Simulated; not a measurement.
# H_C in SiC (F-43m), charge +1

Aim: the structure, spin and electronic states of H_C in SiC (F-43m) with charge +1. The model is a cell of 54 host atoms with 1 C taken out and 1 H put in.

Method: plane-wave PAW DFT, r2SCAN; relaxation and single points of a defect supercell at fixed charge in a uniform background.

### 1. Starting point

The cell holds 54 atoms: 27 Si, 26 C and 1 H. Cell: a = 9.242 Å, b = 9.242 Å, c = 9.242 Å, α = 60.0°, β = 60.0°, γ = 60.0°. It derives from SiC (space group F-43m). Nearest the centre at fractional (0.417, 0.417, 0.417): H28 at 0.00 Å, Si45 at 1.89 Å, Si33 at 1.89 Å, Si29 at 1.89 Å, Si27 at 1.89 Å, C34 at 3.08 Å, C30 at 3.08 Å, C46 at 3.08 Å. The cell carries charge +1.

Screening for the image-charge correction: ε∞ = 7.01, ε0 = 10.34, computed on the host (DFPT, PBEsol, on the LDA cell), and a cell off the functional's own equilibrium shifts the ionic part.

The cell's shortest repeat is 9.2 Å.

### 2. Relaxing the atoms, r2SCAN

Each atom starts 0.05 Å or so off its site in a random direction: a symmetric start keeps its symmetry, and would miss off-centre moves and Jahn–Teller distortions. Forces are taken on a 2×2×2 shifted mesh. The cell holds 1 electron fewer than the neutral one, with a uniform background that keeps it neutral on the whole.

qp1.relax/input.yaml

```yaml
crystal:
  lattice:
    - [0.0, 6.53484224, 6.53484224]
    - [6.53484224, 0.0, 6.53484224]
    - [6.53484224, 6.53484224, 0.0]
  atoms:
    - { symbol: Si, position: [0.0, 0.0, 0.0] }
    - { symbol: C, position: [0.08333333, 0.08333333, 0.08333333] }
    - { symbol: Si, position: [0.0, 0.0, 0.33333333] }
    - { symbol: C, position: [0.08333333, 0.08333333, 0.41666667] }
    - { symbol: Si, position: [0.0, 0.0, 0.66666667] }
    - { symbol: C, position: [0.08333333, 0.08333333, 0.75] }
    - { symbol: Si, position: [0.0, 0.33333333, 0.0] }
    - { symbol: C, position: [0.08333333, 0.41666667, 0.08333333] }
    - { symbol: Si, position: [0.0, 0.33333333, 0.33333333] }
    - { symbol: C, position: [0.08333333, 0.41666667, 0.41666667] }
    - { symbol: Si, position: [0.0, 0.33333333, 0.66666667] }
    - { symbol: C, position: [0.08333333, 0.41666667, 0.75] }
    - { symbol: Si, position: [0.0, 0.66666667, 0.0] }
    - { symbol: C, position: [0.08333333, 0.75, 0.08333333] }
    - { symbol: Si, position: [0.0, 0.66666667, 0.33333333] }
    - { symbol: C, position: [0.08333333, 0.75, 0.41666667] }
    - { symbol: Si, position: [0.0, 0.66666667, 0.66666667] }
    - { symbol: C, position: [0.08333333, 0.75, 0.75] }
    - { symbol: Si, position: [0.33333333, 0.0, 0.0] }
    - { symbol: C, position: [0.41666667, 0.08333333, 0.08333333] }
    - { symbol: Si, position: [0.33333333, 0.0, 0.33333333] }
    - { symbol: C, position: [0.41666667, 0.08333333, 0.41666667] }
    - { symbol: Si, position: [0.33333333, 0.0, 0.66666667] }
    - { symbol: C, position: [0.41666667, 0.08333333, 0.75] }
    - { symbol: Si, position: [0.33333333, 0.33333333, 0.0] }
    - { symbol: C, position: [0.41666667, 0.41666667, 0.08333333] }
    - { symbol: Si, position: [0.33333333, 0.33333333, 0.33333333] }
    - { symbol: H, position: [0.41666667, 0.41666667, 0.41666667] }
    - { symbol: Si, position: [0.33333333, 0.33333333, 0.66666667] }
    - { symbol: C, position: [0.41666667, 0.41666667, 0.75] }
    - { symbol: Si, position: [0.33333333, 0.66666667, 0.0] }
    - { symbol: C, position: [0.41666667, 0.75, 0.08333333] }
    - { symbol: Si, position: [0.33333333, 0.66666667, 0.33333333] }
    - { symbol: C, position: [0.41666667, 0.75, 0.41666667] }
    - { symbol: Si, position: [0.33333333, 0.66666667, 0.66666667] }
    - { symbol: C, position: [0.41666667, 0.75, 0.75] }
    - { symbol: Si, position: [0.66666667, 0.0, 0.0] }
    - { symbol: C, position: [0.75, 0.08333333, 0.08333333] }
    - { symbol: Si, position: [0.66666667, 0.0, 0.33333333] }
    - { symbol: C, position: [0.75, 0.08333333, 0.41666667] }
    - { symbol: Si, position: [0.66666667, 0.0, 0.66666667] }
    - { symbol: C, position: [0.75, 0.08333333, 0.75] }
    - { symbol: Si, position: [0.66666667, 0.33333333, 0.0] }
    - { symbol: C, position: [0.75, 0.41666667, 0.08333333] }
    - { symbol: Si, position: [0.66666667, 0.33333333, 0.33333333] }
    - { symbol: C, position: [0.75, 0.41666667, 0.41666667] }
    - { symbol: Si, position: [0.66666667, 0.33333333, 0.66666667] }
    - { symbol: C, position: [0.75, 0.41666667, 0.75] }
    - { symbol: Si, position: [0.66666667, 0.66666667, 0.0] }
    - { symbol: C, position: [0.75, 0.75, 0.08333333] }
    - { symbol: Si, position: [0.66666667, 0.66666667, 0.33333333] }
    - { symbol: C, position: [0.75, 0.75, 0.41666667] }
    - { symbol: Si, position: [0.66666667, 0.66666667, 0.66666667] }
    - { symbol: C, position: [0.75, 0.75, 0.75] }
  host:
    repeats: [3, 3, 3]
    atoms:
      - { symbol: Si, position: [0.0, 0.0, 0.0] }
      - { symbol: C, position: [0.25, 0.25, 0.25] }
total_charge: 1
basis:
  ecutwfc: 500
  xc_grid: 2
hamiltonian:
  xc: r2scan
kpoints:
  mp_grid: { grid: [2, 2, 2], shift: [0.5, 0.5, 0.5] }
scf:
  occupations: { method: fixed }
  max_iter: 80
output:
  forces: true
  charged_corrections:
    epsilon: 7.01
    static_epsilon: 10.34
    defect_position: [0.416667, 0.416667, 0.416667]
relax:
  f_tol: 0.02
  max_steps: 80
  random_displacement: { amplitude: 0.05, seed: 8311 }
checkpoint:
  write: "../qp1.relax.run"
  compress: false
  write_wavefunctions: true
  write_every: 100000
```

Launch:

```
dft run input.yaml --threads 4 --pin off --max-ram 7536MiB --backend cpu --events-out ev --progress --plain --runs-dir out
```

Numbers of over 12 decimals in the logs are rounded to 6 here.

The log of the run:

```text
[... repeated set-up lines and file paths are left out, and long positions are rounded to six places ...]
Engine: dft, aarch64-unknown-linux-gnu
Pseudopotentials: kind: paw
Pseudopotential: Si, paw, valence charge 4, recommended cutoff 500 eV (meta_gga), Si.paw
Pseudopotential: C, paw, valence charge 4, recommended cutoff 500 eV (meta_gga), C.paw
Pseudopotential: H, paw, valence charge 1, recommended cutoff 500 eV (meta_gga), H.paw
Functional definition: r2SCAN
  parameter k0 = 0.174
  parameter k1 = 0.065
  parameter a1 = 4.9479
  exchange = r2scan_x(k0 = k0, k1 = k1, a1 = a1)
  correlation = r2scan_c
Crystal: 54 atoms, lattice volume = 558.130 Å³
Basis set: ecut = 500 eV, 14163 PW (Γ), exchange–correlation on 144×144×144 points (8 copies of the dense FFT grid, shifted against one another)
Bands: 160, of which v1, the nominal top of the filled ones, is band 106 counted from 1 (105 counted from 0)
Symmetry: 1 space group operations
k-points: 4 of 8 (time reversal used)
Non-local potential: Si, projectors of the file, l = 0: 2, l = 1: 2, l = 2: 2
Non-local potential: C, projectors of the file, l = 0: 2, l = 1: 2, l = 2: 1
Non-local potential: H, projectors of the file, l = 0: 2, l = 1: 1
PAW form: soft (Blöchl's): semilocal exchange-correlation on the pseudo side does not see the compensation charge
PAW frozen core: Si, regenerated for the run's functional (the file was generated under x = pbe(κ = 0.804, μ = 0.219515), c = pbe(β = 0.066725))
PAW frozen core: C, regenerated for the run's functional (the file was generated under x = pbe(κ = 0.804, μ = 0.219515), c = pbe(β = 0.066725))
PAW one-centre angular grid: Si, 302 points (default); XC on 160 Gauss nodes
PAW one-centre angular grid: C, 302 points (default); XC on 239 of its mesh's 2573 points in the sphere
PAW one-centre angular grid: H, 302 points (default); XC on 160 Gauss nodes
Initial density: superposition of atomic densities (neutral atoms scaled as one to the charged cell's electrons: chi_scale 0, normalization atom), corrected by the library's trained network
Initial wavefunctions: pseudopotential atomic-orbital guess
Functional: x = r2scan, c = r2scan; τ floored in thin density (d = 2e-4 eV/Å³)
SCF iter   1: F=—  HF=-23832.628629 eV  |F-HF|=—  |Δ(HF+E_count)|=         —  Δρ=8.07e-3  dr2=9.03e-1  dr2_τ=5.07e0  ethr=1.77e-3  ⟨swp⟩=4.0  Hψ=2273  notcnv=0  defer=208
preconditioner: auto → Resta (q_TF=auto, 2.322 Å⁻¹)  ε∞=4.3  [insulator: Δε(μ)=0.074 eV  Ē_g=12.670 eV  n_scr=112 (ndim 8)  ℏωp=22.9 eV  f_vac=0.000  ε∞_Penn≈4.3]
SCF iter   2: F=—  HF=-23833.568128 eV  |F-HF|=—  |Δ(HF+E_count)|=   9.39e-1  Δρ=5.08e-3  dr2=1.64e-1  dr2_τ=2.88e-3  ethr=4.26e-4  ⟨swp⟩=3.0  Hψ=1063  notcnv=0  defer=208
SCF iter   3: F=—  HF=-23833.546111 eV  |F-HF|=—  |Δ(HF+E_count)|=   2.20e-2  Δρ=1.24e-3  dr2=5.19e-3  dr2_τ=3.02e-4  ethr=7.75e-5  ⟨swp⟩=3.0  Hψ=789  notcnv=0  defer=208
SCF iter   4: F=—  HF=-23833.546172 eV  |F-HF|=—  |Δ(HF+E_count)|=   6.10e-5  Δρ=2.56e-4  dr2=4.06e-4  dr2_τ=3.15e-5  ethr=2.45e-6  ⟨swp⟩=3.0  Hψ=1104  notcnv=0  defer=208
SCF iter   5: F=—  HF=-23833.546230 eV  |F-HF|=—  |Δ(HF+E_count)|=   5.75e-5  Δρ=7.11e-5  dr2=2.61e-5  dr2_τ=2.25e-6  ethr=1.92e-7  ⟨swp⟩=2.0  Hψ=853  notcnv=0  defer=208
SCF iter   6: F=-23833.546243 eV  HF=-23833.546244 eV  |F-HF|=7.09e-7  |Δ(HF+E_count)|=   1.43e-5  Δρ=1.89e-5  dr2=2.09e-6  dr2_τ=1.89e-7  ethr=4.72e-9  ⟨swp⟩=4.0  Hψ=1862  notcnv=0
SCF 1 converged in 6 iterations: F = -23833.546243 eV  dr2 = 2.09e-6
  greatest PAW one-centre occupation: 0.668 electrons in one spin orbital (limit 2), on the C atom at site 23 (counted from 0), in its partial waves of l = 0
relax step   1: F+E_penalty+E_count = -23833.54624315 eV  Δ(F+E_penalty+E_count) = +0.000e0 eV  max|allowed force component| = 2.241e0 eV/Å  Δτ_max = 0.0000 Å  (6 SCF iters, dr2 threshold 1.00e-5 eV, accepted)
[... the SCF cycles and remarks between the steps are left out from here to the last step ...]
relax step   2: F+E_penalty+E_count = -23835.05464945 eV  Δ(F+E_penalty+E_count) = -1.508e0 eV  max|allowed force component| = 1.169e0 eV/Å  Δτ_max = 0.1513 Å  (6 SCF iters, dr2 threshold 1.00e-4 eV, accepted)
relax step   3: F+E_penalty+E_count = -23835.47978011 eV  Δ(F+E_penalty+E_count) = -4.251e-1 eV  max|allowed force component| = 2.945e-1 eV/Å  Δτ_max = 0.0514 Å  (5 SCF iters, dr2 threshold 8.54e-5 eV, accepted)
relax step   4: F+E_penalty+E_count = -23835.54494845 eV  Δ(F+E_penalty+E_count) = -6.517e-2 eV  max|allowed force component| = 5.160e-1 eV/Å  Δτ_max = 0.0870 Å  (5 SCF iters, dr2 threshold 5.51e-6 eV, accepted)
relax step   5: F+E_penalty+E_count = -23835.72210880 eV  Δ(F+E_penalty+E_count) = -1.772e-1 eV  max|allowed force component| = 8.935e-1 eV/Å  Δτ_max = 0.1969 Å  (5 SCF iters, dr2 threshold 1.69e-5 eV, accepted)
relax step   6: F+E_penalty+E_count = -23835.93435673 eV  Δ(F+E_penalty+E_count) = -2.122e-1 eV  max|allowed force component| = 6.547e-1 eV/Å  Δτ_max = 0.1954 Å  (5 SCF iters, dr2 threshold 1.00e-4 eV, accepted)
relax step   7: F+E_penalty+E_count = -23836.16726239 eV  Δ(F+E_penalty+E_count) = -2.329e-1 eV  max|allowed force component| = 4.851e-1 eV/Å  Δτ_max = 0.1923 Å  (5 SCF iters, dr2 threshold 1.00e-4 eV, accepted)
relax step   8: F+E_penalty+E_count = -23836.29644422 eV  Δ(F+E_penalty+E_count) = -1.292e-1 eV  max|allowed force component| = 3.152e-1 eV/Å  Δτ_max = 0.1944 Å  (5 SCF iters, dr2 threshold 1.00e-4 eV, accepted)
relax step   9: F+E_penalty+E_count = -23836.35658200 eV  Δ(F+E_penalty+E_count) = -6.014e-2 eV  max|allowed force component| = 2.111e-1 eV/Å  Δτ_max = 0.1527 Å  (6 SCF iters, dr2 threshold 4.19e-5 eV, accepted)
relax step  10: F+E_penalty+E_count = -23836.36834266 eV  Δ(F+E_penalty+E_count) = -1.176e-2 eV  max|allowed force component| = 9.468e-2 eV/Å  Δτ_max = 0.0237 Å  (4 SCF iters, dr2 threshold 1.88e-5 eV, accepted)
relax step  11: F+E_penalty+E_count = -23836.37077411 eV  Δ(F+E_penalty+E_count) = -2.431e-3 eV  max|allowed force component| = 6.984e-2 eV/Å  Δτ_max = 0.0359 Å  (5 SCF iters, dr2 threshold 1.80e-6 eV, accepted)
relax step  12: F+E_penalty+E_count = -23836.37164005 eV  Δ(F+E_penalty+E_count) = -8.659e-4 eV  max|allowed force component| = 1.763e-2 eV/Å  Δτ_max = 0.0106 Å  (4 SCF iters, dr2 threshold 9.81e-7 eV, accepted)
iter 1 solved again at ethr=4.06e-10 eV; its pass at ethr=3.10e-3 eV (dr2=8.60e-7 eV) is discarded
SCF iter   1: F=—  HF=-23836.371640 eV  |F-HF|=—  |Δ(HF+E_count)|=         —  Δρ=1.39e-5  dr2=8.60e-7  dr2_τ=7.66e-8  ethr=4.06e-10  ⟨swp⟩=1.0  Hψ=1512  notcnv=0  defer=187
SCF iter   2: F=—  HF=-23836.371640 eV  |F-HF|=—  |Δ(HF+E_count)|=   3.12e-7  Δρ=8.48e-6  dr2=3.07e-7  dr2_τ=6.95e-9  ethr=4.05e-10  ⟨swp⟩=2.2  Hψ=788  notcnv=0  defer=187
SCF iter   3: F=-23836.371640 eV  HF=-23836.371640 eV  |F-HF|=2.25e-9  |Δ(HF+E_count)|=   2.25e-7  Δρ=1.86e-6  dr2=1.97e-8  dr2_τ=4.02e-9  ethr=4.72e-11  ⟨swp⟩=3.0  Hψ=2256  notcnv=0
SCF 13 converged in 3 iterations: F = -23836.371640 eV  dr2 = 1.97e-8
relax step  13: F+E_penalty+E_count = -23836.37164025 eV  Δ(F+E_penalty+E_count) = -2.007e-7 eV  max|allowed force component| = 1.770e-2 eV/Å  Δτ_max = 0.0000 Å  (3 SCF iters, accepted)
NSCF: frozen V_eff on 4 k-points
the band table was solved once a step of the walk had ended and its energy, with any forces and stress, was formed, with the checks that follow a solve (3599 applications of the Hamiltonian). They found nothing against the state; [...]
iter 1 solved again at ethr=9.28e-12 eV; its pass at ethr=3.10e-3 eV (dr2=1.97e-8 eV) is discarded
SCF iter   1: F=—  HF=-23836.371640 eV  |F-HF|=—  |Δ(HF+E_count)|=         —  Δρ=1.86e-6  dr2=1.97e-8  dr2_τ=4.02e-9  ethr=9.28e-12  ⟨swp⟩=1.0  Hψ=1776  notcnv=0
SCF iter   2: F=-23836.371640 eV  HF=-23836.371640 eV  |F-HF|=3.82e-9  |Δ(HF+E_count)|=   4.10e-9  Δρ=1.02e-6  dr2=5.35e-9  dr2_τ=2.10e-10  ethr=9.28e-12  ⟨swp⟩=3.0  Hψ=1476  notcnv=0
SCF 14 converged in 2 iterations: F = -23836.371640 eV  dr2 = 5.35e-9
NSCF: frozen V_eff on 4 k-points
the band table was solved once a step of the walk had ended and its energy, with any forces and stress, was formed, with the checks that follow a solve (2329 applications of the Hamiltonian). They found nothing against the state; [...]
SCF converged after 2 iterations
Free energy (F): -23836.371640 eV
Harris-Foulkes:  -23836.371640 eV  (|F-HF|=3.82e-9)
Internal energy: -23836.371640 eV  (E = F + TS)
E sigma→0 (E₀):  -23836.371640 eV
Fermi energy:    9.889940 eV
--- Per-component energies (eV) ---
  E_band       = 651.665016
  E_kinetic    = 3574.526577
  E_local      = -2837.348336  (includes V_loc(G=0)·N_el)
  E_nonlocal   = 1332.828900
  E_hartree    = 902.993332
  E_xc         = -2684.716555
  E_vxc        = -3131.708226  (∫ρ·V_xc dr)
  E_paw        = -16646.253049  (= ΣΔE_a)
  E_vpaw       = -239.431651  (= ΣTr[D̂ρ^β])
  E_aug_tail   = -0.000263  (compensation charges beyond the density's cutoff)
  E_vtau       = 146.811391  (kinetic-family band-sum trace: ∫τ·v_τ [+ j·A + Jᵃ·Aᵃ] dr)
  E_ewald      = -7475.694438
  E_core_change = -2.707808  (= ΣΔE_core)
  E_smearing   = -0.000000  (= −TS)
  E_closure    = -0.000000  (closes the sum)
  E_deformation_potential = 17.926872  (in the stress; not in F)
  Σ components = -23836.371640   (vs F -23836.371640, Δ=0.00e0)
--- Forces (eV/Å), atoms counted from 1 ---
  atom   1  Si     0.00182101     0.00719268    -0.00209258
  atom   2  C      0.00048399    -0.00030270    -0.00048579
  [... 24 atoms left out ...]
  atom  27  Si     0.00453947     0.00701279     0.00491289
  atom  28  H     -0.01315251     0.01164647    -0.01531795
  atom  29  Si    -0.00515341    -0.00160935     0.00147926
  atom  30  C     -0.00796053     0.00830332    -0.00640494
  [... 2 atoms left out ...]
  atom  33  Si     0.00957329    -0.00650629     0.01735141
  atom  34  C      0.00352818    -0.00354317     0.00173983
  [... 5 atoms left out ...]
  atom  40  C      0.00214894    -0.00391723    -0.00443529
  [... 3 atoms left out ...]
  atom  44  C      0.00466008     0.00793686     0.00126244
  atom  45  Si    -0.01357884     0.00289387     0.00585979
  atom  46  C     -0.00332187     0.00538564     0.00134044
  [... 8 atoms left out ...]
  max |Σ_I F_I| component: 4.69e-3 eV/Å
--- Charged-cell corrections in eV (Makov–Payne, q = +1.000 e, ε = 10.340) ---
  F (periodic)     = -23836.371640  (uncorrected; the corrections below are reported, never added to it)
  E_corr1          = +0.244266  (monopole, q²α_M/2εL)
  F Makov-Payne    = -23836.127375  (F + E_corr1; no measured alignment; for a localised charge, not one spread in a band: unchecked)
  no potential alignment in this run, which stands beside a crystal: run the host's input off dft write-host-input, and read the two finished runs by dft place-levels (neither reads a slab, a wire or a sheet, whose cell leaves a vacuum)
--- Band table (eV) ---
  k-point 0: bands = ["-6.7598", "-5.6825", "-5.0754", "-5.0115", [... 152 left out ...] "17.8022", "17.8362", "17.8692", "18.1845"]
  k-point 1: bands = ["-6.4061", "-6.0226", "-5.6538", "-5.3971", [... 152 left out ...] "17.7976", "17.8516", "18.0004", "18.0122"]
  [... further k-points left out ...]
--- Relaxed structure (13 steps of the walk, 13 accepted, 0 SCFs on fresh bases) ---
  F+E_penalty+E_count = -23836.37164025 eV   max|allowed force component| = 1.770e-2 eV/Å
  atoms:
    - { symbol: Si, position: [-0.003272, -0.002551, 0.002663] }
    - { symbol: C, position: [0.080907, 0.081681, 0.084916] }
    [... 24 atoms left out ...]
    - { symbol: Si, position: [0.322379, 0.323053, 0.352554] }
    - { symbol: H, position: [0.492592, 0.494044, 0.339272] }
    - { symbol: Si, position: [0.322650, 0.323288, 0.667488] }
    - { symbol: C, position: [0.413024, 0.413795, 0.744705] }
    [... 2 atoms left out ...]
    - { symbol: Si, position: [0.335554, 0.686534, 0.321998] }
    - { symbol: C, position: [0.416473, 0.751452, 0.418631] }
    [... 5 atoms left out ...]
    - { symbol: C, position: [0.743475, 0.088111, 0.417213] }
    [... 3 atoms left out ...]
    - { symbol: C, position: [0.750660, 0.417249, 0.079550] }
    - { symbol: Si, position: [0.685556, 0.336315, 0.322151] }
    - { symbol: C, position: [0.750568, 0.417219, 0.418672] }
    [... 8 atoms left out ...]
```

Elapsed: 4.1 min, on 4 threads of Arm Neoverse V1, shared host; peak memory 2.7 GiB; 16 min of CPU time.

Step by step:

| step | energy less that of the first step (eV) | largest force component (eV/Å) |
| --- | --- | --- |
| 1 | 0.0000 | 2.2409 |
| 2 | -1.5084 | 1.1689 |
| 3 | -1.9335 | 0.2945 |
| 4 | -1.9987 | 0.5160 |
| 5 | -2.1759 | 0.8935 |
| 6 | -2.3881 | 0.6547 |
| 7 | -2.6210 | 0.4851 |
| 8 | -2.7502 | 0.3152 |
| 9 | -2.8103 | 0.2111 |
| 10 | -2.8221 | 0.0947 |
| 11 | -2.8245 | 0.0698 |
| 12 | -2.8254 | 0.0176 |
| 13 | -2.8254 | 0.0177 |

The atoms that moved most (Å, from the sites as typed, ahead of the random displacement, the mean shift of all atoms taken out):

| atom | dx | dy | dz | length |
| --- | --- | --- | --- | --- |
| H28 | -0.001 | -0.005 | 1.009 | 1.009 |
| Si33 | 0.055 | -0.055 | 0.151 | 0.170 |
| Si45 | -0.054 | 0.055 | 0.150 | 0.168 |
| Si27 | 0.058 | 0.058 | -0.132 | 0.155 |
| Si29 | -0.061 | -0.060 | -0.128 | 0.154 |
| C26 | 0.056 | 0.056 | -0.037 | 0.087 |
| C30 | -0.054 | -0.054 | -0.036 | 0.084 |
| Si23 | -0.015 | 0.015 | -0.068 | 0.072 |

The largest force component ends at 0.0177 eV/Å, within the tolerance of 0.02 eV/Å. The energy fell by 2.83 eV, counted from the randomly displaced start.

Neighbours of H28 at the end:

| atom | distance (Å) |
| --- | --- |
| Si33 | 1.632 |
| Si45 | 1.637 |
| C32 | 2.495 |
| C44 | 2.498 |
| C34 | 2.499 |
| C46 | 2.502 |
| Si29 | 2.662 |
| Si27 | 2.662 |

(Part 1 of 2 ends here.)

[Logs are printed without paths, hosts, clocks, repeated set-up lines and the standing remarks that a program may print on its own settings, such as how far it seeks lower states.]

[Hosts, paths, dates, database ids (printed as entryN), source tags and the programs' standing remarks are cut or masked in the printed files.]

[A defect's name tells the site on which it was built; relaxed atoms can leave that site.]

[For some hosts the program warned that the k-mesh of the response run may be too coarse for force constants and the static dielectric constant; such warnings are not shown here.]
